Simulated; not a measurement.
# Rb (Im-3m, 1 atom in the cell): heat capacity C_V against temperature, fitted and tested on a withheld row

The database entry behind the starting cell lists a temperature near 78 K, so it need not match the best structure at ambient conditions.

System: Rb (Im-3m, 1 atom in the cell), 1 Rb in the cell. Cell as run: a = 4.823, b = 4.823, c = 4.823 Å, angles 109.5, 109.5, 109.5°, 1 atoms. From the study “Lattice dynamics of Rb (Im-3m, 1 atom in the cell)”.

Method: DFT PBEsol, scalar-relativistic, plane waves, PAW; PAW set soft_1. Settings shared by all rows: cutoff 420 eV, 12×12×12 k-mesh, 4×4×4 q-mesh, Methfessel-Paxton occupations, smearing width 0.2 eV, PAW set soft 1. These are harmonic frequencies at zero temperature: anharmonic shifts, linewidths and thermal expansion are left out.

Harmonic thermodynamic functions per atom, from the density of states. Interpolated from a 4×4×4 q mesh.

Computed values, one withheld:

| temperature (K) | heat capacity C_V (J/mol-atom/K) |
| --- | --- |
| 0 | 0.00 |
| 50 | 23.10 |
| 100 | 24.46 |
| 200 | ? |
| 300 | 24.88 |
| 400 | 24.91 |
| 500 | 24.92 |
| 600 | 24.92 |
| 700 | 24.93 |
| 800 | 24.93 |
| 900 | 24.93 |
| 1000 | 24.93 |

Q: Fit the rows given and predict the heat capacity C_V at temperature = 200 K.

**Law.** At high temperature the harmonic heat capacity approaches 3R as C_V = 3R (1 − Θ²/20T² + b/T⁴), a parabola in 1/T², with Θ the second-moment Debye temperature. Only rows above 0.85 × 3R are used. In symbols, C_V = c0 + c1 w + c2 w², w = 10⁴/T², with heat capacity C_V in J/mol-atom/K.

**Fit.** Least squares on 10 rows gives c0 = 24.9368, c1 = -0.48291 and c2 = 0.005926.

| temperature (K) | w | computed | fit | computed − fit |
| --- | --- | --- | --- | --- |
| 50 | 4 | 23.10 | 23.100 | 0.000 |
| 100 | 1 | 24.46 | 24.460 | 0.000 |
| 300 | 0.11111 | 24.88 | 24.883 | -0.003 |
| 400 | 0.0625 | 24.91 | 24.907 | 0.003 |
| 500 | 0.04 | 24.92 | 24.917 | 0.003 |
| 600 | 0.027778 | 24.92 | 24.923 | -0.003 |
| 700 | 0.020408 | 24.93 | 24.927 | 0.003 |
| 800 | 0.015625 | 24.93 | 24.929 | 0.001 |
| 900 | 0.012346 | 24.93 | 24.931 | -0.001 |
| 1000 | 0.01 | 24.93 | 24.932 | -0.002 |

The intercept, 24.94, stands against 3R = 24.94 J/(mol K). From the linear term, Θ = √(−20 × 10⁴ c1 / c0) = 62.2 K.

**Prediction.** At temperature = 200 K, w = 0.25, so the law predicts 24.816 J/mol-atom/K. The computed value is 24.82 J/mol-atom/K, within one unit of its last digit of the prediction. The row lies between fitted rows, so this is an interpolation. The miss is of the size of the rounding of the printed values.

Run time: 81 s on 4 threads of Intel Xeon Platinum 8488C (Sapphire Rapids), shared host (DFPT phonons, PBEsol, Rb, 1 atom, k-mesh 12×12×12, cutoff 420 eV, q-mesh 4×4×4).

[Hosts, paths, dates, database ids (printed as entryN), source tags and the programs' standing remarks are cut or masked in the printed files.]
